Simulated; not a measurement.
# Si3N4 (P6_3/m): V_N (site 1), q = +3, part 2 of 2

How does the lattice of Si3N4 (P6_3/m) respond to V_N (site 1) at charge +3, and which states lie at the filling edge? The model is a cell of 126 host atoms with 1 N taken out.

Plane-wave PAW DFT, PBEsol; relaxation and single points of a defect supercell at fixed charge in a uniform background.

So far: Set-up; Geometry, PBEsol.

## (3) Single point

Level of this step: plane-wave PAW DFT, PBEsol; single point of a charged defect supercell on the structure relaxed with PBEsol; PAW set soft_1.

Defect states can disperse in a cell of this size, so the energy is taken again at a 2×2×2 shifted mesh, on the relaxed structure. This run also reports how far each state near the gap is spread, and the spin density at the nuclei.

The sampling is now a 2×2×2 shifted mesh.

Contents of qp3_M2.point/input.yaml:

```yaml
crystal:
  checkpoint: "../qp3_M2.relax.run"
  host: checkpoint
total_charge: 3
basis:
  ecutwfc: 420
  xc_grid: 2
hamiltonian:
  xc: pbesol
  pseudopotentials: { kind: paw, paw: { folder: soft_1 }, xc_functional: pbe }
kpoints:
  mp_grid: { grid: [2, 2, 2], shift: [0.5, 0.5, 0.5] }
magnetization:
  spin_polarized: true
  initial_magnetization: 2
  spin_locking: { lock_magnetization: hard }
scf:
  occupations: { method: fermi_dirac, width: 0.01 }
  max_iter: 60
output:
  forces: true
  eigenvalues: true
  charged_corrections:
    epsilon: [4.29, 4.29, 4.37]
    static_epsilon: [8.29, 8.29, 8.25]
    defect_position: [0.576408, 0.453208, 0.583333]
  eigenstates: { localisation: true }
  populations: true
  efg: {}
checkpoint:
  read: "../qp3_M2.relax.run"
  write: "../qp3_M2.point.run"
  compress: false
  write_wavefunctions: false
  write_every: 100000
```

Command:

```bash
dft run input.yaml --threads 4 --pin off --max-ram 15073MiB --backend cpu --events-out ev --progress --plain --runs-dir out
```

Numbers of over 12 decimals in the logs are rounded to 6 here.

The log of the run:

```text
[...]
crystal.checkpoint: the structure is that of <dir>, a `relax` run, at its step 7: its result, under pbesol at a charge of 3 e; 125 atoms read, 0 with a starting moment; crystal.structure_sha256 for this input is
[...]
Crystal: 125 atoms, lattice volume = 1260.175 Å³
Basis set: ecut = 420 eV, 24581 PW (Γ), exchange–correlation on 180×180×120 points (8 copies of the dense FFT grid, shifted against one another)
Bands: 410, of which v1, the nominal top of the filled ones, is band 284 counted from 1 (283 counted from 0)
Symmetry: 1 space group operations
[...]
k-points: 4 of 8 (time reversal used)
[...]
Stability of the state it starts from, as read at its close in the collinear treatment: not read negative (Ritz values of 1 − χ₀K, real part plus size of imaginary part, from 1.1 to 1.3, by its mixing steps under no symmetry); [...]
Starting moments: Σ|m| = 2 μB on 125 of 125 sites; this step starts from the density that it was given
[...]
iter 1 solved again at ethr=1.62e-6 eV; its pass at ethr=3.10e-3 eV (dr2=9.19e-3 eV) is discarded
[...]
SCF iter  10: F=-60605.794712 eV  HF=-60605.794712 eV  |F-HF|=1.76e-9  |Δ(HF+E_count)|=   1.89e-8  Δρ=4.98e-7 (↑3.93e-7 ↓4.98e-7)  dr2=1.06e-8  dr2_m=3.57e-10  M=2.000 μB ∫|m|=2.144 μB  ethr=4.92e-12  ⟨swp⟩=3.0  Hψ=6995  notcnv=0
SCF 1 converged in 10 iterations: F = -60605.794712 eV  dr2 = 1.06e-8
[...]
SCF converged after 10 iterations
[...]
Magnetization: 2.0000 μB (285.0000 up, 283.0000 down)
Absolute magnetization: 2.1461 μB (∫|ρ↑−ρ↓|, with the PAW one-centre terms)
[...]
Per-site moments (μB) at R_I (Å): [(-0.00024328, 0.706784), (-0.000219755, 0.705696), (-0.000361928, 0.705796), [... 122 left out ...]
Free energy (F): -60605.794712 eV
[...]
Internal energy: -60605.789788 eV  (E = F + TS)
E sigma→0 (E₀):  -60605.792250 eV
Entropy (-TS):   -0.004925 eV (-0.039 meV/atom)
Fermi energy:    8.343922 (↑ 9.614857, ↓ 8.282625) eV
[...]
--- Forces (eV/Å), atoms counted from 1 ---
  atom   1  Si    -0.02943753    -0.00729345     0.00345647
  atom   2  Si     0.01523827    -0.05615159    -0.00453673
  [... 53 atoms left out ...]
  atom  56  Si     0.00581464    -0.03617619     0.01145828
  [... 2 atoms left out ...]
  atom  59  Si     0.00865457     0.03127900     0.01529366
  [... 2 atoms left out ...]
  atom  62  N     -0.00194297     0.02169097     0.00289669
  [... 3 atoms left out ...]
  atom  66  N     -0.00249500    -0.01136452     0.00436196
  [... 7 atoms left out ...]
  atom  74  N     -0.01413805     0.00735634    -0.01386086
  [... 6 atoms left out ...]
  atom  81  N      0.00727113    -0.00986212    -0.00811766
  [... 18 atoms left out ...]
  atom 100  Si    -0.00765280     0.03595951    -0.00650228
  [... 6 atoms left out ...]
  atom 107  N      0.00884211    -0.01971810    -0.00470962
  [... 7 atoms left out ...]
  atom 115  N     -0.00252468     0.00763535     0.00478409
  [... 6 atoms left out ...]
  atom 122  N     -0.00007041    -0.00806913     0.01498373
  [... 3 atoms left out ...]
  max |Σ_I F_I| component: 1.86e-5 eV/Å
--- PAW observables at the nuclei: V_zz in 10²¹ V/m², potentials from the cell's mean, atoms counted from 1 ---
  [... 110 lines on atoms farther from the defect left out ...]
  atom  56  Si V_zz =    +6.485949   η = 0.0290   by run symmetry: allowed
            electrostatic potential = -1359.756941 V   contact ρ = 12822.245322 e/Å³   contact ρ_s (e/Å³): all electrons -0.014176, valence -0.013839
  [... 4 lines on atoms farther from the defect left out ...]
  atom  59  Si V_zz =    +4.182686   η = 0.3959   by run symmetry: allowed
[...]
atom  62  N  V_zz =    -4.582585   η = 0.4913   by run symmetry: allowed
[...]
atom  66  N  V_zz =    -3.902738   η = 0.3718   by run symmetry: allowed
[...]
atom  74  N  V_zz =    -4.015554   η = 0.3712   by run symmetry: allowed
[...]
atom  81  N  V_zz =    -4.355542   η = 0.3472   by run symmetry: allowed
[...]
atom 100  Si V_zz =    +4.163395   η = 0.3939   by run symmetry: allowed
[...]
atom 107  N  V_zz =    -3.905492   η = 0.3753   by run symmetry: allowed
[...]
atom 115  N  V_zz =    -4.025042   η = 0.3705   by run symmetry: allowed
[...]
atom 122  N  V_zz =    -4.346910   η = 0.3513   by run symmetry: allowed
[...]
F Makov-Payne    = n/a  (the rows are of the electrons' constant alone; dft place-levels tells what screens the charge)
[...]
--- Band table (eV; the first three rows and the last of 8) ---
[...]
[... further k-points left out ...]
--- Löwdin populations: 125 sites ---
  site symbol       q [e]    m [muB]
     0     Si      2.6121    -0.0026
     1     Si      2.6082    -0.0021
  [... 53 atoms left out ...]
    55     Si      2.8255    -0.0006
  [... 2 atoms left out ...]
    58     Si      2.8749     0.0002
  [... 2 atoms left out ...]
    61      N      5.8866     0.0207
  [... 3 atoms left out ...]
    65      N      5.8790     0.0143
  [... 7 atoms left out ...]
    73      N      5.8713     0.0120
  [... 6 atoms left out ...]
    80      N      5.8745     0.0142
  [... 18 atoms left out ...]
    99     Si      2.8753     0.0002
  [... 6 atoms left out ...]
   106      N      5.8787     0.0148
  [... 7 atoms left out ...]
   114      N      5.8713     0.0118
  [... 6 atoms left out ...]
   121      N      5.8745     0.0145
  [... 3 atoms left out ...]
  spilling = 0.014090 (of n_electrons = 568.000000)
```

Wall time 6.9 min (4 threads of Arm Neoverse V2, shared host); peak memory 9.4 GiB; 25 min of CPU time.

Under PBEsol at a 2×2×2 shifted mesh the largest force component on this structure is 0.07 eV/Å.

States next to the filling edge at the first k-point, on the run's own zero (eigenstates.tsv). The participation number counts the atoms that a state is spread over, of 125; bands count from 0.

```tsv
spin	band	energy (eV)	occupation	participation	largest share on	share
down	277	7.992	1.00	24.0	N103	0.10
down	278	8.009	1.00	48.7	N24	0.06
down	279	8.056	1.00	22.6	N19	0.08
down	280	8.097	1.00	60.3	N64	0.03
down	281	8.179	1.00	36.0	N103	0.07
down	282	8.267	0.83	31.5	N105	0.07
down	283	8.299	0.17	65.1	N104	0.04
down	284	8.376	0.00	50.1	N64	0.04
down	285	10.856	0.00	7.2	Si100	0.24
down	286	11.241	0.00	7.8	Si56	0.28
down	287	12.767	0.00	17.8	Si56	0.15
up	279	7.962	1.00	55.6	N24	0.05
up	280	8.021	1.00	62.7	N30	0.03
up	281	8.106	1.00	32.6	N103	0.08
up	282	8.158	1.00	31.4	N19	0.06
up	283	8.222	1.00	72.0	N104	0.03
up	284	8.283	1.00	60.0	N64	0.04
up	285	10.846	0.00	7.2	Si100	0.24
up	286	11.233	0.00	7.8	Si56	0.28
up	287	12.758	0.00	17.8	Si56	0.15
up	288	13.398	0.00	108.5	Si4	0.02
up	289	13.445	0.00	105.5	Si55	0.02
```

Valence electrons by atom (Löwdin), nearest atoms first, with the excess over far atoms of the same element, which can also hold differences between inequivalent host sites (the log counts sites from 0):

```tsv
atom	distance from the centre (Å)	electrons	excess
Si59	1.66	2.875	0.265
Si100	1.67	2.875	0.265
Si56	1.69	2.825	0.215
N62	2.67	5.887	-0.005
N81	2.70	5.875	-0.017
N122	2.71	5.874	-0.017
N74	2.71	5.871	-0.020
N115	2.72	5.871	-0.020
```

The largest moments in the atoms' spheres: N104 0.05, N21 0.05, N64 0.04, N22 0.04, N23 0.04, N106 0.04 μB.

Contact couplings A = (2/3) μ0 ge μB gN μN ρs / (2S h), for each element's most abundant magnetic isotope:

```tsv
atom	isotope	distance from the centre (Å)	contact spin density (e/Å³)	A (MHz)
Si86	29Si	5.73	-0.0425	2.8
Si3	29Si	5.73	-0.0417	2.7
Si98	29Si	6.61	-0.0404	2.7
Si48	29Si	4.95	-0.0404	2.7
Si94	29Si	6.58	-0.0403	2.7
Si6	29Si	6.39	-0.0403	2.7
Si60	29Si	6.88	-0.0398	2.6
Si18	29Si	8.00	-0.0398	2.6
Si11	29Si	6.58	-0.0397	2.6
Si15	29Si	6.61	-0.0396	2.6
```

From the caveats of place-levels on the PBEsol run of this state at a 2×2×2 shifted mesh, each cut to its opening words:

- charge +3 (2 μB): it parts from the run at its places by a charge that spreads by about 2.8 Å along one vector (1.5 Å or more is wide), by its potential at epsilon [4.29, 4.29, [...]
- charge +3 (2 μB): its alignment with the host at atomic sites is doubtful: the mean over the far sites moves by +0.1635 eV from their farther parts to their nearer, more than [...]
- charge +3 (2 μB): its displacements don't fall off away from the defect: farther atoms stand 0.014 Å off the host's places
- charge +3 (2 μB): its moments are held at its close (magnetization.spin_locking), by a field of 0.055 eV a Bohr magneton, and its energy and levels are of the state that this [...]

## (4) Outcome

- charge: +3
- total moment: 2.00 μB, locked in the input
- energy over the lowest state of this charge, uncorrected: 0.06 eV
- energy gained in the first finished relaxation of this state as set up: 5.14 eV, from the randomly displaced start
- largest displacement from the ideal sites: 0.09 Å
- atoms nearest to the centre: Si 1.66, Si 1.67, Si 1.69, N 2.67, N 2.70, N 2.71, N 2.71, N 2.72 Å
- states at the filling edge: filled in part
- largest moment in an atom's sphere: 0.05 μB on N104; 1 other comes within a tenth of that

**Reading.** At charge +3 the cell relaxes by 5.14 eV from its start (a figure that depends in part on that start) in its first finished relaxation; after the last one (PBEsol) atoms stand up to 0.09 Å from the ideal sites. place-levels (PBEsol) holds charge +3 at 0 μB (lowest) and 2 μB (0.05 eV over the lowest), and puts (+3/+2) at 0.00 eV (with band filling) above the valence top, with a gap of 4.36 eV. Another run of this charge, with another spin or start, lies 0.06 eV lower under PBEsol at a 2×2×2 shifted mesh, a margin that sampling or further relaxation can turn. The energy fell by 5.137 eV from the randomly displaced start; against the sites as typed, N74 ends farthest off, by 0.09 Å, once the mean shift is taken out. Under PBEsol at a 2×2×2 shifted mesh, some levels at the filling edge are filled in part, under a smearing of 0.01 eV. Under PBEsol the spin or a carrier reads as spread out; as far as it is, those hyperfine couplings shrink as the cell grows and aren't those of a centre alone. Keep in mind: the images are only 8.6 Å apart; PBEsol makes the gap too small and tends to spread out bound carriers.

[Logs are printed without paths, hosts, clocks, repeated set-up lines and the standing remarks that a program may print on its own settings, such as how far it seeks lower states.]

[Hosts, paths, dates, database ids (printed as entryN), source tags and the programs' standing remarks are cut or masked in the printed files.]

[A defect's name tells the site on which it was built; relaxed atoms can leave that site.]

[For some hosts the program warned that the k-mesh of the response run may be too coarse for force constants and the static dielectric constant; such warnings are not shown here.]
